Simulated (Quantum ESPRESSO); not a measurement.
# Simulated XPS, UPS and emission spectra of TiCo, part 4 of 15

Aim: the valence spectrum of TiCo from He I to hard X-rays, and which orbitals make each feature.

Quantum ESPRESSO 7.5; DFT, PBEsol, plane waves, ultrasoft GBRV pseudopotentials, scalar-relativistic (the session's first sound run).

So far: The starting structure; The base run: self-consistent run; The base run: levels for the DOS; Projected DOS and spectra.

### 4. Projected DOS and spectra (continued)

Sums over each group's atoms; left-over states aren't shared out by site. Site centres, by row:

| group | element | shell | occupied states | centre of occupied part (eV) | centre up to the window's top (eV) |
| --- | --- | --- | --- | --- | --- |
| Co1 | Co | 4s | 0.8079 | -4.837 | 0.9192 |
| Co1 | Co | 4p | 1.514 | -4.301 | 0.5802 |
| Co1 | Co | 3d | 7.78 | -2.261 | -1.484 |
| Ti2 | Ti | 4s | 0.4998 | -4.802 | -0.2368 |
| Ti2 | Ti | 3p | 5.885 | -33.22 | -33.22 |
| Ti2 | Ti | 3d | 2.318 | -2.301 | 1.186 |

Shapes are the site's partial DOS without matrix elements, which overweights lines from ligand s bands. Emission peaks, by row:

| line | energy (eV) | height (%) |
| --- | --- | --- |
| Co L-alpha | -2.145 | 100 |
| Ti L-alpha | -2.195 | 100 |
| Ti L-alpha | -0.3951 | 47.66 |

Recipe: projected DOS times atomic cross section and asymmetry factor (linear light, 54.7° from the polarisation), occupied states only, Fermi edge at 300 K, a Lorentzian width of 0.2 eV growing by 0 eV per eV of binding energy, and a resolution of 0.15 eV. Curves are cut 10 eV under the photon energy, above any shell that the free atom's threshold puts out of reach, or at the lower edge of the window: 11.2 eV at 21.2 eV, 30.8 eV at 40.8 eV, 35.2 eV at 60 eV, 35.2 eV at 1486.7 eV and 35.2 eV at 8047.8 eV. A star in tables and legends marks shells that hold the states left over by the projection (0.6 % of the filled ones), a stand-in for orbitals that the files don't project on. Matrix elements of the solid and inelastic losses aren't modelled, nor non-dipole terms, which matter above 3 keV.

Share of each shell in the spectrum's area (%), by photon energy:

| shell | 21.2 eV | 40.8 eV | 60 eV | 1486.7 eV | 8047.8 eV |
| --- | --- | --- | --- | --- | --- |
| Co 4s | 0.3 | 0.3 | 0.3 | 1.8 | 9.7 |
| Co 3d | 47.0 | 67.9 | 72.4 | 25.9 | 6.6 |
| Ti 4s | 0.3 | 0.2 | 0.2 | 0.7 | 3.3 |
| Ti 3p | 0.0 | 0.0 | 6.1 | 69.4 | 78.7 |
| Ti 3d | 51.1 | 31.5 | 20.9 | 1.4 | 0.3 |

At the Fermi level the DOS is 2.15 states/eV a cell, and on the broadened curves Co 3d holds 44 % of the total there.

### 5. The base run: bands

The bands are solved at chosen points on the fixed potential.

bands.in

```
&control
  calculation = 'bands'
  prefix = 'pes'
  outdir = './tmp'
  pseudo_dir = './pp'
  verbosity = 'high'
/
&system
  ibrav = 0
  nat = 2
  ntyp = 2
  ecutwfc = 40.0
  ecutrho = 200.0
  occupations = 'smearing'
  nbnd = 24
  smearing = 'fd'
  degauss = 0.00367
  nspin = 2
  starting_magnetization(1) = 0.118
  starting_magnetization(2) = 0.083
/
&electrons
  conv_thr = 1.2e-08
  mixing_beta = 0.3
  electron_maxstep = 120
  diago_full_acc = .true.
/
ATOMIC_SPECIES
Co 58.9332 co_pbesol_v1.2.uspp.F.UPF
Ti 47.8670 ti_pbesol_v1.4.uspp.F.UPF
CELL_PARAMETERS angstrom
 2.986110990 0.000000000 0.000000000
 0.000000000 2.986110990 0.000000000
 0.000000000 0.000000000 2.986110990
ATOMIC_POSITIONS crystal
Co 0.500000000 0.500000000 0.500000000
Ti 0.000000000 0.000000000 0.000000000
K_POINTS crystal
92
 0.00000000 0.00000000 0.00000000 1
 0.00000000 0.03333333 0.00000000 1
 0.00000000 0.06666667 0.00000000 1
 0.00000000 0.10000000 0.00000000 1
 0.00000000 0.13333333 0.00000000 1
 0.00000000 0.16666667 0.00000000 1
 ! [... 84 more points ...]
 0.50000000 0.50000000 0.03333333 1
 0.50000000 0.50000000 0.00000000 1
```

Run with:

```
$ OMP_NUM_THREADS=1 mpirun -n 4 pw.x -nk 4 -in bands.in > bands.out
```

Output:

```text
[banner, memory and clock lines left out]
Program PWSCF v.7.5 starts

          URL

     Atomic positions and unit cell read from directory:
     ./tmp/pes.save/

     Message from routine setup:
     using ibrav=0 with symmetry is DISCOURAGED, use correct ibrav instead

     G-vector sticks info

     bravais-lattice index     =            0
     lattice parameter (alat)  =       5.6429  a.u.
     unit-cell volume          =     179.6861 (a.u.)^3
     number of atoms/cell      =            2
     number of atomic types    =            2
     number of electrons       =        29.00
     number of Kohn-Sham states=           24
     kinetic-energy cutoff     =      40.0000  Ry
     charge density cutoff     =     200.0000  Ry
     Exchange-correlation= SLA  PW   PSX  PSC
                           (   1   4  10   8   0   0   0)

     celldm(1)=   5.642932  celldm(2)=   0.000000  celldm(3)=   0.000000
     celldm(4)=   0.000000  celldm(5)=   0.000000  celldm(6)=   0.000000

     crystal axes: (cart. coord. in units of alat)
               a(1) = (   1.000000   0.000000   0.000000 )
               a(2) = (   0.000000   1.000000   0.000000 )
               a(3) = (   0.000000   0.000000   1.000000 )

     reciprocal axes: (cart. coord. in units 2 pi/alat)
               b(1) = (  1.000000  0.000000  0.000000 )
               b(2) = (  0.000000  1.000000  0.000000 )
               b(3) = (  0.000000  0.000000  1.000000 )

     PseudoPot. # 1 for Co read from file:
     ./pp/co_pbesol_v1.2.uspp.F.UPF
     Pseudo is Ultrasoft + core correction, Zval = 17.0
     Generated by new atomic code, or converted to UPF format
     Using radial grid of  863 points,  6 beta functions with:
                l(1) =   0
                l(2) =   0
                l(3) =   1
                l(4) =   1
                l(5) =   2
                l(6) =   2
     Q(r) pseudized with  8 coefficients,  rinner =    1.200   1.200   1.200
                                                       1.200   1.200

     PseudoPot. # 2 for Ti read from file:
     ./pp/ti_pbesol_v1.4.uspp.F.UPF
     Pseudo is Ultrasoft + core correction, Zval = 12.0
     Generated by new atomic code, or converted to UPF format
     Using radial grid of  851 points,  6 beta functions with:
                l(1) =   0
                l(2) =   0
                l(3) =   1
                l(4) =   1
                l(5) =   2
                l(6) =   2
     Q(r) pseudized with  6 coefficients,  rinner =    1.000   1.000   1.000
                                                       1.000   1.000

     atomic species   valence    mass     pseudopotential
     Co               17.00    58.93320     Co( 1.00)
     Ti               12.00    47.86700     Ti( 1.00)

     Starting magnetic structure
     atomic species   magnetization
     Co              0.118
     Ti              0.083

     48 Sym. Ops., with inversion, found

                                    s                        frac. trans.

      isym =  1     identity

 cryst.   s( 1) = (     1          0          0      )
                  (     0          1          0      )
                  (     0          0          1      )

 cart.    s( 1) = (  1.0000000  0.0000000  0.0000000 )
                  (  0.0000000  1.0000000  0.0000000 )
                  (  0.0000000  0.0000000  1.0000000 )

      isym =  2     180 deg rotation - cart. axis [0,0,1]

 cryst.   s( 2) = (    -1          0          0      )
                  (     0         -1          0      )
                  (     0          0          1      )

 cart.    s( 2) = ( -1.0000000  0.0000000  0.0000000 )
                  (  0.0000000 -1.0000000  0.0000000 )
                  (  0.0000000  0.0000000  1.0000000 )

      isym =  3     180 deg rotation - cart. axis [0,1,0]

 cryst.   s( 3) = (    -1          0          0      )
                  (     0          1          0      )
                  (     0          0         -1      )

 cart.    s( 3) = ( -1.0000000  0.0000000  0.0000000 )
                  (  0.0000000  1.0000000  0.0000000 )
                  (  0.0000000  0.0000000 -1.0000000 )

      isym =  4     180 deg rotation - cart. axis [1,0,0]

 cryst.   s( 4) = (     1          0          0      )
                  (     0         -1          0      )
                  (     0          0         -1      )

 cart.    s( 4) = (  1.0000000  0.0000000  0.0000000 )
                  (  0.0000000 -1.0000000  0.0000000 )
                  (  0.0000000  0.0000000 -1.0000000 )

      isym =  5     180 deg rotation - cart. axis [1,1,0]

 cryst.   s( 5) = (     0          1          0      )
[...]
cart.    s( 5) = (  0.0000000  1.0000000  0.0000000 )
[...]
isym =  6     180 deg rotation - cart. axis [1,-1,0]

 cryst.   s( 6) = (     0         -1          0      )
[...]
cart.    s( 6) = (  0.0000000 -1.0000000  0.0000000 )
[...]
isym =  7      90 deg rotation - cart. axis [0,0,-1]

 cryst.   s( 7) = (     0         -1          0      )
[...]
cart.    s( 7) = (  0.0000000  1.0000000  0.0000000 )
[...]
isym =  8      90 deg rotation - cart. axis [0,0,1]

 cryst.   s( 8) = (     0          1          0      )
[...]
cart.    s( 8) = (  0.0000000 -1.0000000  0.0000000 )
[...]
isym =  9     180 deg rotation - cart. axis [1,0,1]

 cryst.   s( 9) = (     0          0          1      )
[...]
cart.    s( 9) = (  0.0000000  0.0000000  1.0000000 )
[...]
isym = 10     180 deg rotation - cart. axis [-1,0,1]

 cryst.   s(10) = (     0          0         -1      )
[...]
cart.    s(10) = (  0.0000000  0.0000000 -1.0000000 )
[...]
isym = 11      90 deg rotation - cart. axis [0,1,0]

 cryst.   s(11) = (     0          0         -1      )
[...]
cart.    s(11) = (  0.0000000  0.0000000  1.0000000 )
[...]
isym = 12      90 deg rotation - cart. axis [0,-1,0]

 cryst.   s(12) = (     0          0          1      )
[...]
cart.    s(12) = (  0.0000000  0.0000000 -1.0000000 )
[...]
isym = 13     180 deg rotation - cart. axis [0,1,1]

 cryst.   s(13) = (    -1          0          0      )
[...]
cart.    s(13) = ( -1.0000000  0.0000000  0.0000000 )
[...]
isym = 14     180 deg rotation - cart. axis [0,1,-1]

 cryst.   s(14) = (    -1          0          0      )
[...]
cart.    s(14) = ( -1.0000000  0.0000000  0.0000000 )
[...]
k(    6) = (   0.0000000   0.1666667   0.0000000), wk =   0.0108696
        k(    7) = (   0.0000000   0.2000000   0.0000000), wk =   0.0108696
        k(    8) = (   0.0000000   0.2333333   0.0000000), wk =   0.0108696
        k(    9) = (   0.0000000   0.2666667   0.0000000), wk =   0.0108696
        k(   10) = (   0.0000000   0.3000000   0.0000000), wk =   0.0108696
        k(   11) = (   0.0000000   0.3333333   0.0000000), wk =   0.0108696
        k(   12) = (   0.0000000   0.3666667   0.0000000), wk =   0.0108696
        k(   13) = (   0.0000000   0.4000000   0.0000000), wk =   0.0108696
        k(   14) = (   0.0000000   0.4333333   0.0000000), wk =   0.0108696
        k(   15) = (   0.0000000   0.4666667   0.0000000), wk =   0.0108696
        k(   16) = (   0.0000000   0.5000000   0.0000000), wk =   0.0108696
[...]
cryst. coord.
[...]
k(   85) = (   0.5000000   0.5000000   0.2333333), wk =   0.0108696
        k(   86) = (   0.5000000   0.5000000   0.2000000), wk =   0.0108696
        k(   87) = (   0.5000000   0.5000000   0.1666667), wk =   0.0108696
        k(   88) = (   0.5000000   0.5000000   0.1333333), wk =   0.0108696
        k(   89) = (   0.5000000   0.5000000   0.1000000), wk =   0.0108696
        k(   90) = (   0.5000000   0.5000000   0.0666667), wk =   0.0108696
        k(   91) = (   0.5000000   0.5000000   0.0333333), wk =   0.0108696
        k(   92) = (   0.5000000   0.5000000   0.0000000), wk =   0.0108696

     Dense  grid:     8601 G-vectors     FFT dimensions: (  25,  25,  25)

     Smooth grid:     6187 G-vectors     FFT dimensions: (  24,  24,  24)

     Dynamical RAM for                 wfc:       0.28 MB

     Dynamical RAM for     wfc (w. buffer):       0.28 MB

     Dynamical RAM for           str. fact:       0.26 MB

     Dynamical RAM for           local pot:       0.00 MB

     Dynamical RAM for          nlocal pot:       0.42 MB

     Dynamical RAM for                qrad:       2.27 MB

     Dynamical RAM for          rho,v,vnew:       1.50 MB

     Dynamical RAM for           G-vectors:       0.54 MB

     Dynamical RAM for          h,s,v(r/c):       0.11 MB

     Dynamical RAM for          <psi|beta>:       0.01 MB

     Dynamical RAM for                 psi:       0.56 MB

     Dynamical RAM for                hpsi:       0.56 MB

     Dynamical RAM for                spsi:       0.56 MB

     Dynamical RAM for      wfcinit/wfcrot:       0.58 MB

     Dynamical RAM for           addusdens:       6.36 MB

     Check: negative core charge=   -0.000039
     Generating pointlists ...
     new r_m :   0.3572 (alat units)  2.0159 (a.u.) for type    1
     new r_m :   0.3572 (alat units)  2.0159 (a.u.) for type    2

     The potential is recalculated from file :
     ./tmp/pes.save/charge-density

     negative rho (up, down):  9.616E-04 9.391E-04
     Starting wfcs are   23 randomized atomic wfcs +    1 random wfcs

     Band Structure Calculation
     Davidson diagonalization with overlap

     Computing kpt #:     1  of    46 on this pool

     Computing kpt #:     2  of    46 on this pool

     Computing kpt #:     3  of    46 on this pool

     Computing kpt #:     4  of    46 on this pool

     Computing kpt #:     5  of    46 on this pool

     Computing kpt #:     6  of    46 on this pool

     Computing kpt #:     7  of    46 on this pool

     Computing kpt #:     8  of    46 on this pool

     Computing kpt #:     9  of    46 on this pool

     Computing kpt #:    10  of    46 on this pool

     Computing kpt #:    11  of    46 on this pool

     Computing kpt #:    12  of    46 on this pool

     Computing kpt #:    13  of    46 on this pool

     Computing kpt #:    14  of    46 on this pool

     Computing kpt #:    15  of    46 on this pool

     Computing kpt #:    16  of    46 on this pool

[...]
Computing kpt #:    39  of    46 on this pool

     Computing kpt #:    40  of    46 on this pool

     Computing kpt #:    41  of    46 on this pool

     Computing kpt #:    42  of    46 on this pool

     Computing kpt #:    43  of    46 on this pool

     Computing kpt #:    44  of    46 on this pool

     Computing kpt #:    45  of    46 on this pool

     Computing kpt #:    46  of    46 on this pool

     ethr =  4.14E-11,  avg # of iterations = 16.4

     End of band structure calculation

 ------ SPIN UP ------------

          k = 0.0000 0.0000 0.0000 (   751 PWs)   bands (ev):

   -79.0116 -42.4095 -42.4095 -42.4095 -40.4469 -16.6526 -16.6526 -16.6526
     8.6720  12.3035  12.3035  14.5186  14.5186  14.5186  16.9672  16.9672
    19.1316  19.1316  19.1316  25.2496  25.2496  25.2496  31.7596  31.7596

          k = 0.0000 0.0333 0.0000 (   747 PWs)   bands (ev):

   -79.0116 -42.4099 -42.4095 -42.4095 -40.4464 -16.6560 -16.6524 -16.6524
     8.6941  12.3125  12.3135  14.5168  14.5168  14.5221  16.9572  16.9714
    19.0998  19.0998  19.1272  25.1347  25.3034  25.3034  31.7476  31.8389

          k = 0.0000 0.0667 0.0000 (   747 PWs)   bands (ev):

   -79.0116 -42.4110 -42.4094 -42.4094 -40.4450 -16.6661 -16.6517 -16.6517
     8.7604  12.3394  12.3431  14.5117  14.5117  14.5325  16.9271  16.9834
    19.0080  19.0080  19.1140  24.8154  25.4610  25.4610  31.7118  32.0432

          k = 0.0000 0.1000 0.0000 (   759 PWs)   bands (ev):

   -79.0115 -42.4127 -42.4093 -42.4093 -40.4427 -16.6824 -16.6505 -16.6505
     8.8700  12.3838  12.3907  14.5036  14.5036  14.5495  16.8776  17.0009
    18.8666  18.8666  19.0926  24.3499  25.7124  25.7124  31.6528  32.2968

          k = 0.0000 0.1333 0.0000 (   759 PWs)   bands (ev):

   -79.0114 -42.4150 -42.4092 -42.4092 -40.4397 -16.7042 -16.6490 -16.6490
     9.0216  12.4448  12.4536  14.4930  14.4930  14.5725  16.8094  17.0202
    18.6888  18.6888  19.0638  23.7991  26.0444  26.0444  31.5718  32.5287

          k = 0.0000 0.1667 0.0000 (   759 PWs)   bands (ev):

   -79.0113 -42.4177 -42.4090 -42.4090 -40.4360 -16.7304 -16.6472 -16.6472
[...]
k = 0.0000 0.2000 0.0000 (   771 PWs)   bands (ev):

[...]
k = 0.0000 0.2333 0.0000 (   767 PWs)   bands (ev):

[...]
k = 0.0000 0.2667 0.0000 (   767 PWs)   bands (ev):

[...]
k = 0.0000 0.3000 0.0000 (   775 PWs)   bands (ev):

[...]
k = 0.0000 0.3333 0.0000 (   784 PWs)   bands (ev):

[...]
k = 0.0000 0.3667 0.0000 (   784 PWs)   bands (ev):

[...]
k = 0.0000 0.4000 0.0000 (   776 PWs)   bands (ev):

[...]
k = 0.0000 0.4333 0.0000 (   780 PWs)   bands (ev):

[...]
k = 0.0000 0.4667 0.0000 (   780 PWs)   bands (ev):

[...]
k = 0.0000 0.5000 0.0000 (   804 PWs)   bands (ev):

[...]
k = 0.0333 0.0333 0.0333 (   748 PWs)   bands (ev):

[...]
k = 0.0667 0.0667 0.0667 (   757 PWs)   bands (ev):

[...]
k = 0.1000 0.1000 0.1000 (   766 PWs)   bands (ev):

[...]
k = 0.1333 0.1333 0.1333 (   772 PWs)   bands (ev):

[...]
k = 0.1667 0.1667 0.1667 (   772 PWs)   bands (ev):

[...]
17.6586  18.3489  18.3489  24.6039  24.6039  25.6566  33.6831  33.6831

          k = 0.2000 0.2000 0.2000 (   763 PWs)   bands (ev):

   -79.0101 -42.4205 -42.4160 -42.4160 -40.4093 -16.7471 -16.7341 -16.7341
    10.7916  13.1339  13.1339  14.0982  14.0982  14.3467  16.9716  16.9716
    17.7293  18.1137  18.1137  24.4323  24.4323  25.6628  33.0317  33.0317

          k = 0.2333 0.2333 0.2333 (   763 PWs)   bands (ev):

   -79.0097 -42.4221 -42.4179 -42.4179 -40.4003 -16.7697 -16.7577 -16.7577
    11.4237  13.3451  13.3451  13.9692  13.9692  14.0397  16.9516  16.9516
    17.9708  17.9708  18.0407  24.2863  24.2863  25.6177  32.0584  32.0584

          k = 0.2667 0.2667 0.2667 (   763 PWs)   bands (ev):

   -79.0092 -42.4233 -42.4199 -42.4199 -40.3916 -16.7913 -16.7816 -16.7816
[... further rows ...]
```

Wall time 6.8 s (4 MPI ranks of Arm Neoverse V1, shared host); 26 s of CPU time.

The electronic bands at the labelled points (eV, zero at the Fermi level; # counts the bands kept):

| point | up #7 | up #8 | up #9 | up #10 | down #5 | down #6 | down #7 | down #8 |
| --- | --- | --- | --- | --- | --- | --- | --- | --- |
| Γ | 0.54 | 0.54 | 2.71 | 2.71 | -1.24 | -1.24 | 0.98 | 0.98 |
| 0.47 of the way | 0.08 | 0.59 | 1.64 | 1.64 | -1.30 | -1.05 | 0.40 | 1.10 |
| X | -0.72 | -0.50 | 0.67 | 0.67 | -1.31 | -0.83 | -0.78 | 0.48 |
| 0.53 of the way | -0.81 | 0.49 | 1.13 | 1.78 | -1.65 | -1.11 | 0.12 | 0.61 |
| M | 0.56 | 0.56 | 1.10 | 2.48 | -0.12 | 0.20 | 0.56 | 0.56 |
| 0.47 of the way | 0.22 | 0.64 | 0.67 | 1.49 | -1.51 | -1.23 | 0.60 | 0.72 |
| Γ | 0.54 | 0.54 | 2.71 | 2.71 | -1.24 | -1.24 | 0.98 | 0.98 |
| 0.47 of the way | 0.53 | 0.53 | 1.55 | 1.55 | -1.88 | -1.84 | 0.93 | 0.93 |
| R | -1.30 | -1.30 | 3.22 | 3.22 | -2.13 | -2.13 | -0.09 | -0.09 |
| 0.47 of the way | -0.90 | 0.00 | 1.39 | 2.42 | -1.89 | -1.47 | 0.12 | 0.51 |
| X | -0.72 | -0.50 | 0.67 | 0.67 | -1.31 | -0.83 | -0.78 | 0.48 |
| jump to R | -1.30 | -1.30 | 3.22 | 3.22 | -2.13 | -2.13 | -0.09 | -0.09 |
| 0.53 of the way | -0.99 | -0.72 | 1.78 | 3.18 | -0.92 | -0.92 | -0.11 | 0.19 |
| M | 0.56 | 0.56 | 1.10 | 2.48 | -0.12 | 0.20 | 0.56 | 0.56 |

Of the bands kept, 5 cross the Fermi level on this path, both spins counted.

(Continued in part 5 of 15.)

[Logs are printed without paths, hosts, clocks, repeated set-up lines and the standing remarks that a program may print on its own settings, such as how far it seeks lower states.]

[Hosts, paths, dates, database ids (printed as entryN), source tags and the programs' standing remarks are cut or masked in the printed files.]

[Maps of the electrostatic potential energy from the unnamed code leave out the sawtooth potential of an applied field or a dipole correction, so their vacuum need not be flat; work functions include it.]

[Peak lists hold at most the 14 tallest peaks of each spectrum; further lines can be left out.]
